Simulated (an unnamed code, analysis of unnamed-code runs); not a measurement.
# Charge state +1 of Zn_Li in Li2ZnCl4 (Fd-3m), part 2 of 2

How does the lattice of Li2ZnCl4 (Fd-3m) respond to Zn_Li at charge +1, and which states lie at the filling edge? The model is a cell of 56 host atoms with 1 Li taken out and 1 Zn put in.

unnamed code; plane-wave PAW DFT, PBEsol; relaxation and single points of a defect supercell at fixed charge in a uniform background.

So far: The structure; Geometry, PBEsol.

**3. Single point on the relaxed structure**

Level of this step: plane-wave PAW DFT, PBEsol; single point of a charged defect supercell on the structure relaxed with PBEsol; PAW set soft_1 (unnamed code).

This run also reports how far each state near the gap is spread.

The input, qp1.point/input.yaml:

```yaml
crystal:
  checkpoint: "../qp1.relax_smeared.run"
  host: checkpoint
total_charge: 1
basis:
  ecutwfc: 420
  xc_grid: 2
hamiltonian:
  xc: pbesol
  pseudopotentials: { kind: paw, paw: { folder: soft_1 }, xc_functional: pbe }
kpoints:
  mp_grid: { grid: [1, 1, 1] }
scf:
  occupations: { method: fermi_dirac, width: 0.01 }
  max_iter: 100
output:
  forces: true
  eigenvalues: true
  charged_corrections:
    epsilon: 3.24
    static_epsilon: 8.04
    defect_position: [0.625, 0.625, 0.625]
  eigenstates: { localisation: true }
  populations: true
  band_densities: [{ bands: [v1, v1] }, { bands: [c1, c1] }]
  write_density: true
  write_potential: true
  volumetric_format: npy
checkpoint:
  read: "../qp1.relax_smeared.run"
  write: "../qp1.point.run"
  compress: false
  write_wavefunctions: false
  write_every: 100000
```

Command:

```
$ dft run input.yaml --threads 4 --pin off --max-ram 7536MiB --backend cpu --events-out ev --progress --plain --runs-dir out
```

Numbers of over 12 decimals in the logs are rounded to 6 here.

Log:

```text
[...]
crystal.checkpoint: the structure is that of <dir>, a `relax` run, at its step 4: its result, under pbesol at a charge of 1 e; 56 atoms read, 0 with a starting moment; crystal.structure_sha256 for this input is
[...]
Crystal: 56 atoms, lattice volume = 1071.315 Å³
Basis set: ecut = 420 eV, 20863 PW (Γ), exchange–correlation on 144×144×144 points (8 copies of the dense FFT grid, shifted against one another)
Bands: 244, of which v1, the nominal top of the filled ones, is band 188 counted from 1 (187 counted from 0)
Symmetry: 1 space group operations
[...]
k-points: 1
[...]
Stability of the state it starts from, as read at its close in the unpolarized treatment: not read negative (Ritz values of 1 − χ₀K, real part plus size of imaginary part, from 1.1 to 1.3, by its mixing steps under no symmetry)
[...]
SCF iter   1: F=—  HF=-66606.849339 eV  |F-HF|=—  |Δ(HF+E_count)|=         —  Δρ=2.30e-6  dr2=3.61e-8  ethr=3.04e-11  ⟨swp⟩=4.0  Hψ=597  notcnv=0
[...]
SCF iter   2: F=-66606.849339 eV  HF=-66606.849339 eV  |F-HF|=4.73e-9  |Δ(HF+E_count)|=   1.02e-8  Δρ=9.80e-7  dr2=8.54e-9  ethr=9.61e-12  ⟨swp⟩=8.0  Hψ=1428  notcnv=0
SCF 1 converged in 2 iterations: F = -66606.849339 eV  dr2 = 8.54e-9
[...]
SCF converged after 2 iterations
Free energy (F): -66606.849339 eV
[...]
Internal energy: -66606.849339 eV  (E = F + TS)
E sigma→0 (E₀):  -66606.849339 eV
Fermi energy:    4.242873 eV
[...]
--- Forces (eV/Å), atoms counted from 1 ---
  atom   1  Li    -0.00181261    -0.00023399     0.00125459
  atom   2  Li    -0.00241326     0.00124456     0.00052713
  [... 1 atom left out ...]
  atom   4  Li     0.00105283     0.00145870    -0.00062406
  [... 1 atom left out ...]
  atom   6  Li    -0.00172424     0.00015790    -0.00177252
  [... 5 atoms left out ...]
  atom  12  Zn     0.00030304     0.00193356    -0.00311745
  [... 3 atoms left out ...]
  atom  16  Li     0.00135411     0.00182788     0.00233559
  [... 9 atoms left out ...]
  atom  26  Cl    -0.00052346     0.00034806     0.00030472
  [... 13 atoms left out ...]
  atom  40  Cl     0.00183593    -0.00050596    -0.00042920
  [... 3 atoms left out ...]
  atom  44  Cl     0.00001065     0.00123068     0.00140113
  [... 3 atoms left out ...]
  atom  48  Cl    -0.00137921    -0.00046367     0.00341913
  [... 2 atoms left out ...]
  atom  51  Cl     0.00105006    -0.00127393     0.00020592
  [... 4 atoms left out ...]
  atom  56  Cl    -0.00120710    -0.00080578     0.00117884
  max |Σ_I F_I| component: 1.79e-5 eV/Å
--- Charged-cell corrections in eV (Makov–Payne, q = +1.000 e, ε = 3.240 of the electrons, 8.040 with the ions) ---
[...]
E_corr1          = +0.616182  (monopole, q²α_M/2εL)
  F Makov-Payne    = n/a  (the rows are of the electrons' constant alone; dft place-levels tells what screens the charge)
[...]
--- Band table (eV) ---
[...]
--- Löwdin populations: 56 sites ---
  site symbol       q [e]
     0     Li      2.3496
     1     Li      2.3466
  [... 1 atom left out ...]
     3     Li      2.3496
  [... 1 atom left out ...]
     5     Li      2.3496
  [... 5 atoms left out ...]
    11     Zn     10.6320
  [... 3 atoms left out ...]
    15     Li      2.3496
  [... 9 atoms left out ...]
    25     Cl      7.5780
  [... 13 atoms left out ...]
    39     Cl      7.5780
  [... 3 atoms left out ...]
    43     Cl      7.5781
  [... 3 atoms left out ...]
    47     Cl      7.5779
  [... 2 atoms left out ...]
    50     Cl      7.5779
  [... 4 atoms left out ...]
    55     Cl      7.5781
  spilling = 0.006580 (of n_electrons = 376.000000)
--- Band densities, each state counted as filled ---
  window                                       electrons  max residual (eV)  cut levels
  bands: [v1, v1]                               2.000000             2.5e-9           0
  bands: [c1, c1]                               2.000000             5.6e-5           0
```

Elapsed: 5.9 s, on 4 threads of Arm Neoverse V1, shared host; peak memory 1.1 GiB; 21 s of CPU time.

States next to the filling edge at the first k-point, on the run's own zero (eigenstates.tsv). The participation number counts the atoms that a state is spread over, of 56; bands count from 0.

```tsv
spin	band	energy (eV)	occupation	participation	largest share on	share
both	182	2.125	2.00	20.4	Cl38	0.06
both	183	2.151	2.00	13.3	Cl45	0.13
both	184	2.151	2.00	13.3	Cl25	0.15
both	185	2.287	2.00	35.5	Cl29	0.04
both	186	2.287	2.00	35.5	Cl31	0.04
both	187	2.294	2.00	33.5	Cl25	0.04
both	188	6.185	0.00	24.2	Zn12	0.14
both	189	6.548	0.00	33.4	Zn20	0.06
both	190	7.183	0.00	12.1	Zn12	0.25
both	191	8.161	0.00	16.3	Zn20	0.15
both	192	8.161	0.00	16.3	Zn22	0.12
```

Under PBEsol at the zone centre alone, the highest filled state is spread over 34 of 56 atoms, and the lowest empty one, 3.89 eV above it, is spread over 24 of 56 atoms.

Valence electrons by atom (Löwdin), nearest atoms first, with the excess over far atoms of the same element, which can also hold differences between inequivalent host sites (the log counts sites from 0):

```tsv
atom	distance from the centre (Å)	electrons	excess
Zn12	0.00	10.632	0.029
Cl44	2.46	7.578	-0.014
Cl26	2.46	7.578	-0.014
Cl48	2.46	7.578	-0.014
Cl40	2.46	7.578	-0.014
Cl56	2.46	7.578	-0.014
Cl51	2.46	7.578	-0.014
Li16	3.70	2.350	0.003
```

Smooth density of the highest filled band in the ac plane at fractional y = 0.625, through the centre, with atoms of Li and Zn and Cl within 0.45 Å of it.

Ten steps, logarithmic in the rise over the least value, from '_' (-0.01 × 1e-2 Å⁻³) to '@' (2.96 × 1e-2 Å⁻³), each cell a mean:
```
__::++##%%##++::__......__________..--==--..__..::::....__
..::==%%@@@@##==..____________....::++##**--..____........
==****##%%%%**==..__________..--++++++####==::..__..__..::
++##@@@@**==--::..__________::==####**==++==::......__..::
==**%%%%**--..______________..==**##**::..............__::
::==++++==::________..::::..__::==++==::______..::::::..__
__..::::..________..--==++==::__..::::....____..--++++==..
..______________....==**##**==::____........::::==####**--
..____________..--====**##**==::....::....--==++++++**++--
______________..==**##**====--::......__..--++##%%**--::..
______......__..--++##**--..............__..==++**++--____
____..------::....--====::..____..::----::__..------::____
__..--**##**++--..__..::......__..--++**==::____....______
....--##@@@@##==::____......::------##%%**==..____________
--**##**%%%%##==::..__......--++****++##**==..__________..
==##@@@@##====::......____..::++####++----::..__________::
==**%%@@##==..____........__..--++++==..____________..__..
..==******==::..__..::----::....::::::..________..::--::..
....::------::::....==**##++--..________________::++****==
==..__..::::--======++%%@@##++::..________..--==--##@@@@##
++--....::::--++##%%##%%@@%%++::..______..--++######@@@@##
==--::::__..--++%%@@@@******==..________..--**%%@@%%**##**
--::::--::....==**%%%%**::::..__________..::++##%%##==::--
..::--====--::..--==++--..__________....__..--==++++--....
```
Columns run along a (10.2 Å), rows up along c (10.2 Å). Atoms in or near the plane, at fractional coordinates: Li at (0.37, 0.37), Li at (0.88, 0.88), Li at (0.13, 0.12), Zn at (0.63, 0.63), Cl at (0.38, 0.62), Cl at (0.88, 0.12), Cl at (0.37, 0.13), Cl at (0.87, 0.63), Cl at (0.13, 0.37), Cl at (0.63, 0.87), Cl at (0.12, 0.88), Cl at (0.62, 0.38).

Smooth density of the lowest empty band in the ac plane at fractional y = 0.625, through the centre, with atoms of Li and Zn and Cl within 0.45 Å of it.

Ten steps, logarithmic in the rise over the least value, from '_' (0.000 Å⁻³) to '@' (0.072 Å⁻³), each cell a mean:
```
------::____________....--====++++++++==--::........::::--
::::::....::..____....::--------::----::........____..::::
..__..--++++::__..::::::::::..::++++==--::________::......
__..==****++::..::::::....____==##%%##++--________....__..
____--++==::..--==--::..______::++##**==........______..__
..______..::======--..________..::----======--..______....
::::::::--==++++++--..====::..==**########**==......__..::
--------====++++++----##%%++::**%%%%##%%%%##==--++==..::--
============++++++--::##%%**--##%%%%@@##%%##--++##++::====
++++====----======--::++**====##%%##%%##%%**--**%%##::--++
++++==----::------..__----..==##%%%%%%%%##++..++##**::--++
++==--::............______..==++********==--__..--....==++
==::..::::..____....______..::::::::====::__________::====
::..==****==______________..____--**##%%**--______..::----
__--++++++--____..__....________==++**%%**--__....::::::..
__::==--::....::::......________..::::--::..::::::::::..__
____..__::--------::....__......::--==========----::....__
______..::----------::..____..::--==++++++++==--::..______
__....::::----------..________::--====++++++==::..::..____
..........::------::__--==::__..----========::::++++==..__
::....--::..::::::..::++**==__::----====--::..==**++--__..
--::....::......__..==****--..--======----..__==++==..::::
----::::......____..====--..--==++++==--::..__..--....----
------::....____________..--==++++++++==--::________::----
```
Columns run along a (10.2 Å), rows up along c (10.2 Å). Atoms in or near the plane, at fractional coordinates: Li at (0.37, 0.37), Li at (0.88, 0.88), Li at (0.13, 0.12), Zn at (0.63, 0.63), Cl at (0.38, 0.62), Cl at (0.88, 0.12), Cl at (0.37, 0.13), Cl at (0.87, 0.63), Cl at (0.13, 0.37), Cl at (0.63, 0.87), Cl at (0.12, 0.88), Cl at (0.62, 0.38).

Valence density in the ac plane at fractional y = 0.625, through the centre, with atoms of Li and Zn and Cl within 0.45 Å of it. It is the smooth field of the valence electrons, not physical close to the nuclei.

Values in e/Å³, 13 rows by 16 columns, each cell a mean:
```
 0  1  1  0  0  0  0  0  0  1  1  0  0  0  0  0
 1  1  1  1  0  0  0  0  0  1  1  1  0  1  4  0
 0  1  1  0  0  0  0  0  0  1  1  0  0  0  0  0
 0  0  0  0  0  0  1  0  0  0  0  0  0  1  1  0
 0  0  0  0  0  1  1  1  0  7 14  1  1  1  1  1
 0  0  0  0  0  1  1  1  0  2  3  0  0  1  1  0
 0  0  0  0  0  0  0  0  0  0  1  0  0  0  0  0
 0  1  1  1  0  1  1  0  0  1  1  1  0  0  0  0
 0  1  1  1  0  2  2  0  0  1  1  1  0  0  0  0
 0  0  0  0  0  0  0  0  0  0  0  0  0  0  0  0
 0  0  1  0  0  1  1  1  0  0  0  0  0  1  1  1
 0  2  3  0  1  1  1  1  0  0  0  0  0  1  1  1
 0  0  0  0  0  0  1  0  0  0  0  0  0  1  1  0
```
Columns run along a (10.2 Å), rows up along c (10.2 Å). Atoms in or near the plane, at fractional coordinates: Li at (0.37, 0.37), Li at (0.88, 0.88), Li at (0.13, 0.12), Zn at (0.63, 0.63), Cl at (0.38, 0.62), Cl at (0.88, 0.12), Cl at (0.37, 0.13), Cl at (0.87, 0.63), Cl at (0.13, 0.37), Cl at (0.63, 0.87), Cl at (0.12, 0.88), Cl at (0.62, 0.38).

From the caveats of place-levels on the PBEsol run of this state at the zone centre alone, each cut to its opening words:

- charge +1: it parts from the run at its places by a charge that spreads by about 2.9 Å along one vector (1.8 Å or more is wide), by its potential at epsilon 3.24, taken [...]
- charge +1: its only k-point is the zone centre, where a defect's energies can be off by tenths of an eV or more

**4. Summary of results**

```
charge                                                                 : +1
total moment                                                           : none, the run has no spin polarisation
energy gained in the first finished relaxation of this state as set up : 0.44 eV, from the randomly displaced start
largest displacement from the ideal sites                              : 0.10 Å
neighbours of Zn12                                                     : Cl 2.46, Cl 2.46, Cl 2.46, Cl 2.46, Cl 2.46, Cl 2.46 Å
move of Zn12 off its site                                              : 0.00 Å
highest filled state at the first k-point                              : spread over 34 of 56 atoms
lowest empty state at the first k-point                                : 3.89 eV above it, spread over 24 of 56 atoms
```

What this shows: At charge +1 the cell relaxes by 0.44 eV from its start (a figure that depends in part on that start) in its first finished relaxation; after the last one (PBEsol) atoms stand up to 0.10 Å from the ideal sites; at the first k-point the highest filled state is spread over 34 of 56 atoms and the lowest empty one lies 3.89 eV above it. place-levels (PBEsol) holds charge +1 at 0 μB, and puts (+1/0) at 3.57 eV above the valence top, with a gap of 4.19 eV. The energy fell by 0.444 eV from the randomly displaced start; against the sites as typed, Li1 ends farthest off, by 0.10 Å, once the mean shift is taken out. Against a neutral run at the same places, place-levels reads the difference in charge as wide (2.87 Å where it is widest against the cell, wide from 1.77 Å); the carrier so read can be that of either run. What this leaves open: sampling at the zone centre alone can move energies of charged and open-shell states by tenths of an eV or more in cells of this size; PBEsol makes the gap too small and tends to spread out bound carriers.

[Logs are printed without paths, hosts, clocks, repeated set-up lines and the standing remarks that a program may print on its own settings, such as how far it seeks lower states.]

[Hosts, paths, dates, database ids (printed as entryN), source tags and the programs' standing remarks are cut or masked in the printed files.]

[A defect's name tells the site on which it was built; relaxed atoms can leave that site.]

[For some hosts the program warned that the k-mesh of the response run may be too coarse for force constants and the static dielectric constant; such warnings are not shown here.]
